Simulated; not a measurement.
# C_Mg (−1) in a 54-atom cell of MgO (Fm-3m)

Wanted: the geometry of C_Mg at charge −1 in MgO (Fm-3m), and the states that it brings. We take a cell of 54 host atoms with 1 Mg taken out and 1 C put in.

Method: plane-wave PAW DFT, r2SCAN; relaxation and single points of a defect supercell at fixed charge in a uniform background.

### 1. Starting point

The cell holds 54 atoms: 26 Mg, 27 O and 1 C. Cell: a = 8.925 Å, b = 8.925 Å, c = 8.925 Å, α = 60.0°, β = 60.0°, γ = 60.0°. It derives from MgO (space group Fm-3m). Nearest the centre at fractional (0.667, 0.667, 0.333): C51 at 0.00 Å, O28 at 2.10 Å, O44 at 2.10 Å, O32 at 2.10 Å, O34 at 2.10 Å, O46 at 2.10 Å, O50 at 2.10 Å, Mg9 at 2.98 Å. The cell carries charge −1.

Coordinates:

```xyz
54
Lattice="0.0000 6.3112 6.3112 6.3112 0.0000 6.3112 6.3112 6.3112 0.0000" Properties=species:S:1:pos:R:3 pbc="T T T"
Mg    0.0000    0.0000    0.0000
O     2.1037    2.1037    2.1037
Mg    2.1037    2.1037    0.0000
O     4.2075    4.2075    2.1037
Mg    4.2075    4.2075    0.0000
O     6.3112    6.3112    2.1037
Mg    2.1037    0.0000    2.1037
O     4.2075    2.1037    4.2075
Mg    4.2075    2.1037    2.1037
O     6.3112    4.2075    4.2075
Mg    6.3112    4.2075    2.1037
O     8.4150    6.3112    4.2075
Mg    4.2075    0.0000    4.2075
O     6.3112    2.1037    6.3112
Mg    6.3112    2.1037    4.2075
O     8.4150    4.2075    6.3112
Mg    8.4150    4.2075    4.2075
O    10.5187    6.3112    6.3112
Mg    0.0000    2.1037    2.1037
O     2.1037    4.2075    4.2075
Mg    2.1037    4.2075    2.1037
O     4.2075    6.3112    4.2075
Mg    4.2075    6.3112    2.1037
O     6.3112    8.4150    4.2075
Mg    2.1037    2.1037    4.2075
O     4.2075    4.2075    6.3112
Mg    4.2075    4.2075    4.2075
O     6.3112    6.3112    6.3112
Mg    6.3112    6.3112    4.2075
O     8.4150    8.4150    6.3112
Mg    4.2075    2.1037    6.3112
O     6.3112    4.2075    8.4150
Mg    6.3112    4.2075    6.3112
O     8.4150    6.3112    8.4150
Mg    8.4150    6.3112    6.3112
O    10.5187    8.4150    8.4150
Mg    0.0000    4.2075    4.2075
O     2.1037    6.3112    6.3112
Mg    2.1037    6.3112    4.2075
O     4.2075    8.4150    6.3112
Mg    4.2075    8.4150    4.2075
O     6.3112   10.5187    6.3112
Mg    2.1037    4.2075    6.3112
O     4.2075    6.3112    8.4150
Mg    4.2075    6.3112    6.3112
O     6.3112    8.4150    8.4150
Mg    6.3112    8.4150    6.3112
O     8.4150   10.5187    8.4150
Mg    4.2075    4.2075    8.4150
O     6.3112    6.3112   10.5187
C     6.3112    6.3112    8.4150
O     8.4150    8.4150   10.5187
Mg    8.4150    8.4150    8.4150
O    10.5187   10.5187   10.5187
```

Known beforehand: the electronic dielectric constant, 3.24, and the static one, 10.37, from a response run on this crystal (DFPT, PBEsol) at that run's own cell.

The cell's shortest repeat is 8.9 Å.

Spin is on, and the cell's moment is fixed at 1 μB.

### 2. Relaxation, r2SCAN

Each atom starts 0.05 Å or so off its site in a random direction: a symmetric start keeps its symmetry, and would miss off-centre moves and Jahn–Teller distortions. Forces are taken at one point at (¼, ¼, ¼). The cell holds 1 electron more than the neutral one, with a uniform background that keeps it neutral on the whole. The electron count is odd, so at least one spin is unpaired; this run locks the moment at 1 μB.

Input file qm1_M1.relax/input.yaml:

```yaml
crystal:
  lattice:
    - [0.0, 2.10374764, 2.10374764]
    - [2.10374764, 0.0, 2.10374764]
    - [2.10374764, 2.10374764, 0.0]
  atoms:
    - { symbol: Mg, position: [0.0, 0.0, 0.0] }
    - { symbol: O, position: [0.5, 0.5, 0.5] }
  supercell: [3, 3, 3]
  defects: [{ substitution: { at: 50, symbol: C } }]
total_charge: -1
basis:
  ecutwfc: 500
  xc_grid: 2
hamiltonian:
  xc: r2scan
  pseudopotentials: { kind: paw, paw: { folder: soft_1 } }
kpoints:
  mp_grid: { grid: [1, 1, 1], shift: [0.25, 0.25, 0.25] }
magnetization:
  spin_polarized: true
  initial_magnetization: 1
  spin_locking: { lock_magnetization: hard }
scf:
  occupations: { method: fixed }
  max_iter: 80
output:
  forces: true
  charged_corrections: { epsilon: 3.24, static_epsilon: 10.37 }
relax:
  f_tol: 0.02
  max_steps: 80
  random_displacement: { amplitude: 0.05, seed: 2438 }
checkpoint:
  write: "../qm1_M1.relax.run"
  compress: false
  write_wavefunctions: true
  write_every: 100000
```

Started as:

```console
$ dft run input.yaml --threads 4 --pin off --max-ram 7536MiB --backend cpu --events-out ev --progress --plain --runs-dir out
```

Numbers of over 12 decimals in the logs are rounded to 6 here.

Log:

```text
[... repeated set-up lines and file paths are left out, and long positions are rounded to six places ...]
Warning: This run holds its total moment fixed (magnetization.spin_locking.lock_magnetization: hard) and mixes its density by anderson or broyden (scf.mixing.algorithm, typed or taken by auto). [...]
Engine: dft, aarch64-unknown-linux-gnu
Pseudopotentials: kind: paw
Pseudopotential: Mg, paw, valence charge 10, recommended cutoff 500 eV (meta_gga), soft_1/Mg.paw
Pseudopotential: O, paw, valence charge 6, recommended cutoff 500 eV (meta_gga), soft_1/O.paw
Pseudopotential: C, paw, valence charge 4, recommended cutoff 500 eV (meta_gga), soft_1/C.paw
Functional definition: r2SCAN
  parameter k0 = 0.174
  parameter k1 = 0.065
  parameter a1 = 4.9479
  exchange = r2scan_x(k0 = k0, k1 = k1, a1 = a1)
  correlation = r2scan_c
Crystal: 54 atoms, lattice volume = 502.776 Å³
Basis set: ecut = 500 eV, 12675 PW (Γ), exchange–correlation on 144×144×144 points (8 copies of the dense FFT grid, shifted against one another)
Bands: 268, of which v1, the nominal top of the filled ones, is band 214 counted from 1 (213 counted from 0)
Symmetry: 1 space group operations
k-points: 1
Non-local potential: Mg, projectors of the file, l = 0: 3, l = 1: 2, l = 2: 1
Non-local potential: O, projectors of the file, l = 0: 2, l = 1: 2, l = 2: 1
Non-local potential: C, projectors of the file, l = 0: 2, l = 1: 2, l = 2: 1
PAW form: soft (Blöchl's): semilocal exchange-correlation on the pseudo side does not see the compensation charge
PAW frozen core: Mg, regenerated for the run's functional (the file was generated under x = pbe(κ = 0.804, μ = 0.219515), c = pbe(β = 0.066725))
PAW frozen core: O, regenerated for the run's functional (the file was generated under x = pbe(κ = 0.804, μ = 0.219515), c = pbe(β = 0.066725))
PAW frozen core: C, regenerated for the run's functional (the file was generated under x = pbe(κ = 0.804, μ = 0.219515), c = pbe(β = 0.066725))
PAW one-centre angular grid: Mg, 302 points (default); XC on 224 Gauss nodes
PAW one-centre angular grid: O, 302 points (default); XC on 160 Gauss nodes
PAW one-centre angular grid: C, 302 points (default); XC on 219 of its mesh's 2255 points in the sphere
Initial density: superposition of atomic densities (chi_scale 0.1, normalization cell, long waves kept (reshape's long-wave potential 0.29 eV rms))
Starting moments: Σ|m| = 1 μB on 54 of 54 sites
Initial wavefunctions: pseudopotential atomic-orbital guess
Functional: x = r2scan, c = r2scan; τ floored in thin density (d = 2e-4 eV/Å³)
SCF iter   1: F=—  HF=-65745.360185 eV  |F-HF|=—  |Δ(HF+E_count)|=         —  Δρ=4.04e-2 (↑3.67e-2 ↓4.04e-2)  dr2=2.52e1  dr2_τ=5.58e-1  dr2_m=2.16e-2  M=1.000 μB ∫|m|=1.001 μB  β_m=1.20  ethr=3.10e-3  ⟨swp⟩=4.0  Hψ=1545  notcnv=0  defer=100
preconditioner: auto → Resta (q_TF=auto, 2.655 Å⁻¹)  ε∞=3.1  [insulator: Δε(μ)=1.655 eV  Ē_g=16.895 eV  n_scr=168 (ndim 8)  ℏωp=24.5 eV  f_vac=0.000  ε∞_Penn≈3.1]
spin=Collinear: Resta preconditioning applied to the charge; magnetization (m = ρ↑ − ρ↓) channel mixes plain (no charge-response kernel on spin).
SCF iter   2: F=—  HF=-65749.433908 eV  |F-HF|=—  |Δ(HF+E_count)|=    4.07e0  Δρ=2.65e-2 (↑2.65e-2 ↓2.62e-2)  dr2=1.04e1  dr2_τ=8.54e-2  dr2_m=4.34e-3  M=1.000 μB ∫|m|=1.038 μB  β_m=1.20  ethr=3.10e-3  ⟨swp⟩=3.0  Hψ=749  notcnv=0  defer=103  κ⁻¹=1.0e0(r=1)
SCF iter   3: F=—  HF=-65753.251376 eV  |F-HF|=—  |Δ(HF+E_count)|=    3.82e0  Δρ=2.10e-2 (↑2.10e-2 ↓1.17e-2)  dr2=4.56e0  dr2_τ=8.63e-2  dr2_m=2.91e-1  M=1.000 μB ∫|m|=1.097 μB  β_m=1.20  ethr=2.44e-3  ⟨swp⟩=4.0  Hψ=1014  notcnv=0  defer=103  κ⁻¹=4.5e-2(r=2)
SCF iter   4: F=—  HF=-65753.268963 eV  |F-HF|=—  |Δ(HF+E_count)|=   1.76e-2  Δρ=1.62e-2 (↑1.62e-2 ↓1.13e-2)  dr2=2.81e0  dr2_τ=4.03e-2  dr2_m=9.25e-2  M=1.000 μB ∫|m|=1.100 μB  β_m=1.20  ethr=1.07e-3  ⟨swp⟩=2.5  Hψ=745  notcnv=0  defer=105  κ⁻¹=6.6e-3(r=3)
SCF iter   5: F=—  HF=-65753.902450 eV  |F-HF|=—  |Δ(HF+E_count)|=   6.33e-1  Δρ=6.68e-3 (↑5.84e-3 ↓6.68e-3)  dr2=2.74e-1  dr2_τ=1.10e-2  dr2_m=9.39e-2  M=1.000 μB ∫|m|=1.180 μB  β_m=1.20  ethr=6.58e-4  ⟨swp⟩=3.0  Hψ=910  notcnv=0  defer=103  κ⁻¹=1.9e-3(r=4)
SCF iter   6: F=—  HF=-65754.337420 eV  |F-HF|=—  |Δ(HF+E_count)|=   4.35e-1  Δρ=2.32e-3 (↑2.13e-3 ↓2.32e-3)  dr2=6.16e-2  dr2_τ=1.40e-3  dr2_m=2.29e-3  M=1.000 μB ∫|m|=1.107 μB  β_m=1.20  ethr=6.42e-5  ⟨swp⟩=3.0  Hψ=864  notcnv=0  defer=105  κ⁻¹=1.7e-3(r=5)
SCF iter   7: F=—  HF=-65754.360079 eV  |F-HF|=—  |Δ(HF+E_count)|=   2.27e-2  Δρ=1.36e-3 (↑1.35e-3 ↓1.36e-3)  dr2=1.76e-2  dr2_τ=3.01e-4  dr2_m=1.72e-4  M=1.000 μB ∫|m|=1.097 μB  β_m=1.20  ethr=1.44e-5  ⟨swp⟩=3.0  Hψ=606  notcnv=0  defer=105  κ⁻¹=2.6e-4(r=6)
SCF iter   8: F=—  HF=-65754.366768 eV  |F-HF|=—  |Δ(HF+E_count)|=   6.69e-3  Δρ=5.45e-4 (↑5.45e-4 ↓4.50e-4)  dr2=3.60e-3  dr2_τ=6.83e-5  dr2_m=2.32e-4  M=1.000 μB ∫|m|=1.094 μB  β_m=1.20  ethr=4.11e-6  ⟨swp⟩=3.0  Hψ=869  notcnv=0  defer=105  κ⁻¹=7.1e-5(r=7)
SCF iter   9: F=—  HF=-65754.368973 eV  |F-HF|=—  |Δ(HF+E_count)|=   2.21e-3  Δρ=2.61e-4 (↑2.61e-4 ↓1.98e-4)  dr2=7.12e-4  dr2_τ=1.17e-5  dr2_m=4.62e-5  M=1.000 μB ∫|m|=1.094 μB  β_m=1.20  ethr=8.43e-7  ⟨swp⟩=2.0  Hψ=705  notcnv=0  defer=105  κ⁻¹=1.2e-5(r=8)
SCF iter  10: F=—  HF=-65754.369400 eV  |F-HF|=—  |Δ(HF+E_count)|=   4.26e-4  Δρ=1.74e-4 (↑1.74e-4 ↓1.40e-4)  dr2=2.11e-4  dr2_τ=3.54e-6  dr2_m=4.14e-6  M=1.000 μB ∫|m|=1.096 μB  β_m=1.20  ethr=1.67e-7  ⟨swp⟩=2.0  Hψ=608  notcnv=0  defer=105  κ⁻¹=2.1e-6(r=8)
SCF iter  11: F=—  HF=-65754.369572 eV  |F-HF|=—  |Δ(HF+E_count)|=   1.72e-4  Δρ=1.11e-4 (↑1.11e-4 ↓8.14e-5)  dr2=8.58e-5  dr2_τ=5.20e-7  dr2_m=1.67e-6  M=1.000 μB ∫|m|=1.096 μB  β_m=1.20  ethr=4.95e-8  ⟨swp⟩=2.5  Hψ=866  notcnv=0  defer=105  κ⁻¹=3.1e-6(r=8)
SCF iter  12: F=—  HF=-65754.369578 eV  |F-HF|=—  |Δ(HF+E_count)|=   6.56e-6  Δρ=7.86e-5 (↑7.86e-5 ↓6.30e-5)  dr2=4.51e-5  dr2_τ=3.15e-7  dr2_m=5.21e-7  M=1.000 μB ∫|m|=1.096 μB  β_m=1.20  ethr=2.01e-8  ⟨swp⟩=3.0  Hψ=831  notcnv=0  defer=105  κ⁻¹=1.2e-6(r=8)
SCF iter  13: F=-65754.369590 eV  HF=-65754.369589 eV  |F-HF|=1.23e-6  |Δ(HF+E_count)|=   1.01e-5  Δρ=2.82e-5 (↑2.82e-5 ↓2.80e-5)  dr2=8.14e-6  dr2_τ=8.62e-8  dr2_m=9.68e-8  M=1.000 μB ∫|m|=1.096 μB  ethr=2.34e-9  ⟨swp⟩=2.0  Hψ=1626  notcnv=0
SCF 1 converged in 13 iterations: F = -65754.369590 eV  dr2 = 8.14e-6
  greatest PAW one-centre occupation: 1.000 electrons in one spin orbital (limit 2), on the Mg atom at site 4 (counted from 0), in its partial waves of l = 0
[...]
relax step  24: F+E_penalty+E_count = -65757.79733277 eV  Δ(F+E_penalty+E_count) = -2.641e-3 eV  max|allowed force component| = 4.633e-2 eV/Å  Δτ_max = 0.0492 Å  (8 SCF iters, dr2 threshold 1.09e-5 eV, accepted)
relax step  25: F+E_penalty+E_count = -65757.79782500 eV  Δ(F+E_penalty+E_count) = -4.922e-4 eV  max|allowed force component| = 2.799e-2 eV/Å  Δτ_max = 0.0111 Å  (10 SCF iters, accepted)
relax step  26: F+E_penalty+E_count = -65757.79794385 eV  Δ(F+E_penalty+E_count) = -1.189e-4 eV  max|allowed force component| = 3.582e-2 eV/Å  Δτ_max = 0.0041 Å  (7 SCF iters, accepted)
relax step  27: F+E_penalty+E_count = -65757.79797627 eV  Δ(F+E_penalty+E_count) = -3.242e-5 eV  max|allowed force component| = 1.119e-2 eV/Å  Δτ_max = 0.0033 Å  (5 SCF iters, dr2 threshold 4.68e-7 eV, accepted)
iter 1 solved again at ethr=4.82e-11 eV; its pass at ethr=3.10e-3 eV (dr2=2.06e-7 eV) is discarded
SCF iter   1: F=—  HF=-65757.797976 eV  |F-HF|=—  |Δ(HF+E_count)|=         —  Δρ=4.21e-6 (↑4.21e-6 ↓4.07e-6)  dr2=2.05e-7  dr2_τ=2.05e-9  dr2_m=1.15e-9  M=1.000 μB ∫|m|=1.111 μB  β_m=1.20  ethr=4.82e-11  ⟨swp⟩=1.0  Hψ=1302  notcnv=0  defer=97
SCF iter   2: F=—  HF=-65757.797976 eV  |F-HF|=—  |Δ(HF+E_count)|=   3.08e-8  Δρ=3.02e-6 (↑3.02e-6 ↓3.00e-6)  dr2=1.09e-7  dr2_τ=9.91e-10  dr2_m=8.77e-11  M=1.000 μB ∫|m|=1.111 μB  β_m=1.20  ethr=4.81e-11  ⟨swp⟩=2.0  Hψ=604  notcnv=0  defer=97  κ⁻¹=1.0e0(r=1)
SCF iter   3: F=-65757.797976 eV  HF=-65757.797976 eV  |F-HF|=4.09e-9  |Δ(HF+E_count)|=   4.35e-8  Δρ=9.46e-7 (↑9.24e-7 ↓9.46e-7)  dr2=1.34e-8  dr2_τ=1.66e-10  dr2_m=1.81e-10  M=1.000 μB ∫|m|=1.111 μB  ethr=2.34e-11  ⟨swp⟩=4.0  Hψ=1582  notcnv=0
SCF 28 converged in 3 iterations: F = -65757.797976 eV  dr2 = 1.34e-8
relax step  28: F+E_penalty+E_count = -65757.79797631 eV  Δ(F+E_penalty+E_count) = -3.995e-8 eV  max|allowed force component| = 1.087e-2 eV/Å  Δτ_max = 0.0000 Å  (3 SCF iters, accepted)
NSCF: frozen V_eff on 1 k-points
the band table was solved once a step of the walk had ended and its energy, with any forces and stress, was formed, with the checks that follow a solve (2238 applications of the Hamiltonian). They found nothing against the state; [...]
iter 1 solved again at ethr=3.14e-12 eV; its pass at ethr=3.10e-3 eV (dr2=1.34e-8 eV) is discarded
SCF iter   1: F=—  HF=-65757.797976 eV  |F-HF|=—  |Δ(HF+E_count)|=         —  Δρ=9.46e-7 (↑9.24e-7 ↓9.46e-7)  dr2=1.34e-8  dr2_τ=1.66e-10  dr2_m=1.81e-10  M=1.000 μB ∫|m|=1.111 μB  β_m=1.20  ethr=3.14e-12  ⟨swp⟩=2.0  Hψ=1796  notcnv=0
SCF iter   2: F=-65757.797976 eV  HF=-65757.797976 eV  |F-HF|=2.42e-9  |Δ(HF+E_count)|=   2.95e-9  Δρ=7.05e-7 (↑6.70e-7 ↓7.05e-7)  dr2=7.66e-9  dr2_τ=5.81e-11  dr2_m=1.97e-11  M=1.000 μB ∫|m|=1.111 μB  ethr=3.14e-12  ⟨swp⟩=2.5  Hψ=969  notcnv=0
SCF 29 converged in 2 iterations: F = -65757.797976 eV  dr2 = 7.66e-9
NSCF: frozen V_eff on 1 k-points
the band table was solved once a step of the walk had ended and its energy, with any forces and stress, was formed, with the checks that follow a solve (1576 applications of the Hamiltonian). They found nothing against the state; [...]
SCF converged after 2 iterations
Stability not checked: this state was not tested for a lower state beside it, because the mixer in use, unlike msr1, does not test its closes by its own steps (another_mixer; see scf.mixing.algorithm and scf.lower_state_search)
Magnetization: 1.0000 μB (214.0000 up, 213.0000 down)
Absolute magnetization: 1.1099 μB (∫|ρ↑−ρ↓|, with the PAW one-centre terms)
Spin contamination: 0.0062 ħ² per cell (⟨S²⟩ above its minimum at these occupations)
Per-site moments (μB) at R_I (Å): [(3.112864761885749e-5, 0.816407), (0.000150752, 0.853099), (-4.547959999781529e-6, 0.863650), [... 51 left out ...]
Free energy (F): -65757.797976 eV
Harris-Foulkes:  -65757.797976 eV  (|F-HF|=2.42e-9)
Internal energy: -65757.797976 eV  (E = F + TS)
E sigma→0 (E₀):  -65757.797976 eV
Fermi energy:    10.484518 (↑ 10.484518, ↓ 8.575467) eV
--- Per-component energies (eV) ---
  E_band       = -8195.011505
  E_kinetic    = 6632.436116
  E_local      = -45183.935113  (includes V_loc(G=0)·N_el)
  E_nonlocal   = 6495.512675
  E_hartree    = 15110.328954
  E_xc         = -2692.618806
  E_vxc        = -3875.358389  (∫ρ·V_xc dr)
  E_paw        = -12465.531039  (= ΣΔE_a)
  E_vpaw       = -2731.089913  (= ΣTr[D̂ρ^β])
  E_aug_tail   = 0.006987  (compensation charges beyond the density's cutoff)
  E_vtau       = 246.757252  (kinetic-family band-sum trace: ∫τ·v_τ [+ j·A + Jᵃ·Aᵃ] dr)
  E_ewald      = -33652.429156
  E_core_change = -1.568594  (= ΣΔE_core)
  E_smearing   = -0.000000  (= −TS)
  E_closure    = -0.000000  (closes the sum)
  E_deformation_potential = -18.098575  (in the stress; not in F)
  Σ components = -65757.797976   (vs F -65757.797976, Δ=0.00e0)
--- Forces (eV/Å), atoms counted from 1 ---
  atom   1  Mg    -0.00026479    -0.00118010     0.00072126
  atom   2  O     -0.00155755     0.00017742    -0.00070331
  [... 25 atoms left out ...]
  atom  28  O     -0.00133560    -0.00067033    -0.00275229
  [... 3 atoms left out ...]
  atom  32  O     -0.00047963    -0.00556726     0.00072260
  [... 1 atom left out ...]
  atom  34  O      0.00246566    -0.00051646     0.00019843
  atom  35  Mg     0.00005327     0.00297615     0.00071884
  [... 8 atoms left out ...]
  atom  44  O      0.00101668    -0.00081934    -0.00096579
  [... 1 atom left out ...]
  atom  46  O     -0.00211507    -0.00061423    -0.00000392
  atom  47  Mg     0.00174089     0.00226080     0.00117400
  [... 2 atoms left out ...]
  atom  50  O     -0.00047675    -0.00089542     0.00151306
  atom  51  C     -0.01086022     0.00769699    -0.00077344
  [... 1 atom left out ...]
  atom  53  Mg    -0.00105562    -0.00006933    -0.00109558
  [... 1 atom left out ...]
  max |Σ_I F_I| component: 2.36e-2 eV/Å
--- Charged-cell corrections in eV (Makov–Payne, q = -1.000 e, ε = 10.370) ---
  F (periodic)     = -65757.797976  (uncorrected; the corrections below are reported, never added to it)
  E_corr1          = +0.252188  (monopole, q²α_M/2εL)
  F Makov-Payne    = -65757.545788  (F + E_corr1; no measured alignment; for a localised charge, not one spread in a band: unchecked)
  no potential alignment in this run, which stands beside a crystal: run the host's input off dft write-host-input, and read the two finished runs by dft place-levels (neither reads a slab, a wire or a sheet, whose cell leaves a vacuum)
--- Band table (eV) ---
  k-point 0 ↑: bands = ["-67.8209", "-67.8192", "-67.7206", "-67.6533", [... 260 left out ...] "21.1506", "21.2134", "21.2537", "21.3573"]
  k-point 0 ↓: bands = ["-67.8211", "-67.8195", "-67.7195", "-67.6476", [... 260 left out ...] "21.1733", "21.2361", "21.2647", "21.3769"]
--- Relaxed structure (28 steps of the walk, 28 accepted, 0 SCFs on fresh bases) ---
  F+E_penalty+E_count = -65757.79797631 eV   max|allowed force component| = 1.087e-2 eV/Å
  atoms:
    - { symbol: Mg, position: [0.002633, -0.002153, 0.001008] }
    - { symbol: O, position: [0.173920, 0.158661, 0.168855] }
    [... 25 atoms left out ...]
    - { symbol: O, position: [0.487190, 0.489988, 0.509517] }
    [... 3 atoms left out ...]
    - { symbol: O, position: [0.474820, 0.859689, 0.177304] }
    [... 1 atom left out ...]
    - { symbol: O, position: [0.484996, 0.847624, 0.517722] }
    - { symbol: Mg, position: [0.340934, 0.666616, 0.660902] }
    [... 8 atoms left out ...]
    - { symbol: O, position: [0.864133, 0.468322, 0.151592] }
    [... 1 atom left out ...]
    - { symbol: O, position: [0.842312, 0.490247, 0.509022] }
    - { symbol: Mg, position: [0.667545, 0.344363, 0.655308] }
    [... 2 atoms left out ...]
    - { symbol: O, position: [0.841949, 0.845017, 0.154698] }
    - { symbol: C, position: [0.604561, 0.729579, 0.244447] }
    [... 1 atom left out ...]
    - { symbol: Mg, position: [0.666700, 0.665754, 0.657655] }
    [... 1 atom left out ...]
```

It took 11 min on 4 threads of Arm Neoverse V1, shared host; peak memory 2.4 GiB.

Step by step (22 of 28):

| step | energy less that of the first step (eV) | largest force component (eV/Å) |
| --- | --- | --- |
| 1 | 0.0000 | 2.9107 |
| 2 | -1.7738 | 1.2987 |
| 4 | -2.4083 | 0.2786 |
| 5 | -2.4410 | 0.3435 |
| 6 | -2.5819 | 0.7982 |
| 7 | -2.8104 | 0.9254 |
| 9 | -3.3478 | 0.4422 |
| 10 | -3.3710 | 1.2041 |
| 11 | -3.3827 | 0.8420 |
| 13 | -3.4068 | 0.0575 |
| 14 | -3.4073 | 0.0663 |
| 15 | -3.4081 | 0.0538 |
| 16 | -3.4091 | 0.0629 |
| 18 | -3.4128 | 0.2441 |
| 19 | -3.4155 | 0.3518 |
| 20 | -3.4177 | 0.3390 |
| 22 | -3.4204 | 0.3494 |
| 23 | -3.4251 | 0.1909 |
| 24 | -3.4277 | 0.0463 |
| 25 | -3.4282 | 0.0280 |
| 27 | -3.4284 | 0.0112 |
| 28 | -3.4284 | 0.0109 |

The atoms that moved most (Å, from the sites as typed, ahead of the random displacement, the mean shift of all atoms taken out):

| atom | dx | dy | dz | length |
| --- | --- | --- | --- | --- |
| C51 | -0.163 | -0.951 | 0.010 | 0.965 |
| O44 | -0.294 | 0.101 | -0.001 | 0.311 |
| O32 | 0.235 | -0.090 | 0.012 | 0.252 |
| O34 | 0.203 | 0.019 | 0.000 | 0.204 |
| Mg49 | -0.132 | 0.118 | 0.001 | 0.177 |
| Mg21 | 0.151 | 0.055 | 0.000 | 0.161 |
| Mg37 | 0.014 | 0.021 | 0.139 | 0.141 |
| O28 | -0.002 | -0.019 | -0.140 | 0.141 |

The largest force component ends at 0.0109 eV/Å, within the tolerance of 0.02 eV/Å. The energy fell by 3.43 eV, counted from the randomly displaced start.

Neighbours of C51 at the end:

| atom | distance (Å) |
| --- | --- |
| O32 | 1.305 |
| Mg49 | 2.317 |
| O50 | 2.419 |
| O28 | 2.443 |
| O44 | 2.470 |
| Mg37 | 2.509 |
| Mg33 | 2.523 |
| O34 | 2.653 |
| Mg21 | 2.655 |

Among the atoms that came to bonding distance: O32–C51 1.30 Å (from 2.10).

(Part 1 of 2 ends here.)

[Logs are printed without paths, hosts, clocks, repeated set-up lines and the standing remarks that a program may print on its own settings, such as how far it seeks lower states.]

[Hosts, paths, dates, database ids (printed as entryN), source tags and the programs' standing remarks are cut or masked in the printed files.]

[A defect's name tells the site on which it was built; relaxed atoms can leave that site.]

[For some hosts the program warned that the k-mesh of the response run may be too coarse for force constants and the static dielectric constant; such warnings are not shown here.]
